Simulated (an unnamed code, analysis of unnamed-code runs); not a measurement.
# Migration in K2TiF6 (P-3m1): V_F hop (2.7 Å), charge +1, part 2 of 4

How high is the barrier when F changes place in K2TiF6 (P-3m1)? The case: V_F hop (2.7 Å), charge +1, in a cell of 54 host atoms with 1 F taken out.

unnamed code; plane-wave PAW DFT, PBEsol; nudged elastic band between two relaxed defect structures at fixed charge in a uniform background.

So far: Starting point; Relaxation of the start point, charge +1.

## Step 3: Relaxation of the end point, charge +1

Level of this step: plane-wave PAW DFT, PBEsol; relaxation of all atoms of a defect supercell at fixed charge in a uniform background (unnamed code).

The end point is relaxed in the same cell and settings, so that the two energies compare. Atoms more than 3.2 Å from the middle of the hop start where the first relaxation left them, the nearer ones on or close to their ideal places, with small random displacements.

File qp1.end/input.yaml:

```yaml
crystal:
  lattice:
    - [8.56710139, 4.94621829, 0.0]
    - [-8.56710139, 4.94621829, 0.0]
    - [0.0, 0.0, 9.27079575]
  atoms:
    - { symbol: K, position: [0.01981498, 0.68010888, 0.34464517] }
    - { symbol: K, position: [0.33333333, 0.33333333, 0.34990606] }
[... 2 atom lines left out ...]
    - { symbol: K, position: [0.33377824, -0.00017243, 0.14783032] }
[... 3 atom lines left out ...]
    - { symbol: Ti, position: [0.6637691, 0.33585803, -0.00159167] }
[... 2 atom lines left out ...]
    - { symbol: F, position: [0.8237379, 0.33333333, 0.38727706] }
[... 3 atom lines left out ...]
    - { symbol: F, position: [0.666667, 0.491753, 0.38615] }
[... 3 atom lines left out ...]
    - { symbol: F, position: [0.81426897, 0.4950128, 0.11472358] }
[... 1 atom line left out ...]
    - { symbol: F, position: [0.50959543, 0.33333333, 0.11272294] }
[... 3 atom lines left out ...]
    - { symbol: F, position: [0.6595221, 0.17435001, 0.10644] }
[... 8 atom lines left out ...]
    - { symbol: Ti, position: [0.66666667, 0.33333333, 0.5] }
[... 11 atom lines left out ...]
    - { symbol: F, position: [0.8237379, 0.49040457, 0.61272294] }
[... 1 atom line left out ...]
    - { symbol: F, position: [0.50959543, 0.33333333, 0.61272294] }
[... 3 atom lines left out ...]
    - { symbol: F, position: [0.66666667, 0.1762621, 0.61272294] }
total_charge: 1
basis:
  ecutwfc: 420
  xc_grid: 2
hamiltonian:
  xc: pbesol
kpoints:
  mp_grid: { grid: [1, 1, 1], shift: [0.25, 0.25, 0.25] }
scf:
  occupations: { method: fixed }
  max_iter: 150
output:
  forces: true
relax:
  f_tol: 0.02
  max_steps: 70
  random_displacement: { amplitude: 0.01, seed: 6787 }
```

The run is started by

```bash
$ dft run input.yaml --threads 4 --pin off --max-ram 14131MiB --backend cpu --events-out ev --progress --plain --runs-dir out
```

Numbers of over 12 decimals in the logs are rounded to 6 here.

What it wrote:

```text
[...]
Crystal: 53 atoms, lattice volume = 785.695 Å³
Basis set: ecut = 420 eV, 15427 PW (Γ), exchange–correlation on 144×144×128 points (8 copies of the dense FFT grid, shifted against one another)
Bands: 265, of which v1, the nominal top of the filled ones, is band 212 counted from 1 (211 counted from 0)
Symmetry: 1 space group operations
k-points: 1
[...]
SCF iter   1: F=—  HF=-61130.442652 eV  |F-HF|=—  |Δ(HF+E_count)|=         —  Δρ=8.72e-3  dr2=6.86e-1  ethr=1.77e-3  ⟨swp⟩=4.0  Hψ=857  notcnv=0  defer=47
[...]
SCF iter   9: F=-61130.276716 eV  HF=-61130.276714 eV  |F-HF|=2.30e-6  |Δ(HF+E_count)|=   1.07e-5  Δρ=1.08e-5  dr2=1.20e-6  ethr=2.36e-9  ⟨swp⟩=3.0  Hψ=693  notcnv=0
SCF 1 converged in 9 iterations: F = -61130.276716 eV  dr2 = 1.20e-6
[...]
max |Σ_I F_I| component: 4.68e-5 eV/Å
--- Relaxed structure (14 steps of the walk, 14 accepted, 0 SCFs on fresh bases) ---
  F+E_penalty+E_count = -61131.57770235 eV   max|allowed force component| = 7.505e-3 eV/Å
  atoms:
    - { symbol: K, position: [0.017595, 0.687639, 0.341416] }
    - { symbol: K, position: [0.319842, 0.338085, 0.342701] }
    [... 9 atoms left out ...]
    - { symbol: F, position: [0.814994, 0.333120, 0.365826] }
    [... 3 atoms left out ...]
    - { symbol: F, position: [0.686702, 0.508073, 0.407444] }
    [... 3 atoms left out ...]
    - { symbol: F, position: [0.817818, 0.492645, 0.108945] }
    [... 1 atom left out ...]
    - { symbol: F, position: [0.505999, 0.330204, 0.119538] }
    [... 3 atoms left out ...]
    - { symbol: F, position: [0.651976, 0.172099, 0.116968] }
    [... 8 atoms left out ...]
    - { symbol: Ti, position: [0.694804, 0.348069, 0.501605] }
    [... 11 atoms left out ...]
    - { symbol: F, position: [0.819440, 0.483545, 0.635176] }
    [... 1 atom left out ...]
    - { symbol: F, position: [0.483287, 0.243878, 0.503021] }
    [... 3 atoms left out ...]
    - { symbol: F, position: [0.685290, 0.179507, 0.596015] }
[key lines of the parts left out:]
SCF converged after 7 iterations
Free energy (F): -61131.577702 eV
Fermi energy:    1.606589 eV
```

Run time: 2.3 min. Hardware: 4 threads of Arm Neoverse V1, shared host; peak memory 1.4 GiB.

The steps of the relaxation:

```csv
step,energy less that of the first step (eV),largest force component (eV/Å)
1,0.0000,4.0019
2,-0.8724,1.6038
3,-1.2032,0.5152
4,-1.2624,0.0764
5,-1.2675,0.1165
6,-1.2852,0.0428
7,-1.2852,0.2463
8,-1.2990,0.0192
9,-1.2990,0.0193
10,-1.2996,0.0374
11,-1.3007,0.0033
12,-1.3007,0.0032
13,-1.3009,0.0141
14,-1.3010,0.0075
```

The atoms that moved most (Å, from the sites as typed, ahead of the random displacement):

```csv
atom,dx,dy,dz,length
F49,0.542,-0.573,-1.018,1.288
F16,0.032,0.179,0.196,0.268
Ti35,0.115,0.211,0.014,0.241
F53,0.132,0.108,-0.156,0.231
F12,-0.073,-0.045,-0.200,0.217
F47,0.023,-0.056,0.207,0.216
K2,-0.156,-0.044,-0.068,0.175
K6,0.045,-0.018,0.148,0.156
```

Neighbours of F16 at the end:

```csv
atom,distance (Å)
Ti35,1.844
F49,2.531
F47,2.561
F12,2.637
K1,2.903
K6,2.918
F17,2.932
K32,2.951
```

This step gave:

```
free energy                                                                                       : -61131.5777 eV
r.m.s. move of the farther half of the atoms                                                      : 0.05433 Å
largest move from the ideal geometry of this structure, a common shift of the far atoms taken out : 1.315 Å
```

The relaxation gained 1.301 eV and ended with a largest force component of 0.0075 eV/Å. The end lies within 1 meV of the start.

[end of part 2 of 4]

[Logs are printed without paths, hosts, clocks, repeated set-up lines and the standing remarks that a program may print on its own settings, such as how far it seeks lower states.]

[Hosts, paths, dates, database ids (printed as entryN), source tags and the programs' standing remarks are cut or masked in the printed files.]
